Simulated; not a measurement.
## BAs: electronic free energy of the static lattice less the lowest against volume, fitted and tested on a withheld row

System: BAs, 1 B and 1 As in the cell, space group F-43m. From the study “BAs: band edges against volume”.

Method: DFT PBE, scalar-relativistic, plane waves, PAW. Settings shared by all rows: cutoff 420 eV, 10×10×10 k-mesh, Gaussian occupations, smearing width 0.01 eV, band mesh 18×18×18. A parabola through the 4 points from -6.8 to 9.2 GPa with the conduction minimum at Γ–X gives a gap of 1.20 eV and a slope of -8 meV/GPa at zero pressure. Semilocal functionals usually give gaps that are too small, and light masses that are too light along with them. Spin–orbit coupling is left out, which can shift and split bands of the heavier elements.

Each row is one run; the cell is scaled evenly and the fractional positions agree within 0.0002.

Results; the value marked ? is withheld (times on 4 threads of Arm Neoverse V2, shared host):

| volume (Å³/atom) | electronic free energy of the static lattice less the lowest (meV/atom) | time |
| --- | --- | --- |
| 11.819 | 163.9 | 1.6 s |
| 12.514 | ? | 1.6 s |
| 13.07 | 17.9 | 1.7 s |
| 13.487 | 0.5 | 1.7 s |
| 14.322 | 0.0 | 1.8 s |

Fit the rows given and predict the electronic free energy of the static lattice less the lowest at volume = 12.514 Å³/atom.

**Law.** Energy against volume follows the Birch–Murnaghan form, which is a polynomial in the Eulerian strain: second order (which fixes B′ at 4), a parabola in t = (V/13.07)^(−2/3) − 1. In symbols, E = c0 + c1 t + c2 t², with electronic free energy of the static lattice less the lowest in meV/atom.

**Fit.** Least squares on 4 rows gives c0 = 17.917, c1 = 1131.94 and c2 = 14015.3.

| volume (Å³/atom) | t | computed | fit | computed − fit |
| --- | --- | --- | --- | --- |
| 11.819 | 0.069375 | 163.9 | 163.90 | 0.00 |
| 13.07 | 0 | 17.9 | 17.92 | -0.02 |
| 13.487 | -0.02072 | 0.5 | 0.48 | 0.02 |
| 14.322 | -0.059163 | 0.0 | 0.00 | 0.00 |

The slope vanishes at t = -0.04038, so the minimum lies at V = 13.07 × (1 + t)^(−3/2) = 13.9 Å³/atom. There B = V d²E/dV² = (4/9)(1 + t)² (d²E/dt²) / V = 132 GPa.

**Prediction.** At volume = 12.514 Å³/atom, t = 0.029405, so the law predicts 63.32 meV/atom. The computed value is 63.3 meV/atom, within one unit of its last digit of the prediction. The row lies between fitted rows, so this is an interpolation.

[Hosts, paths, dates, database ids (printed as entryN), source tags and the programs' standing remarks are cut or masked in the printed files.]
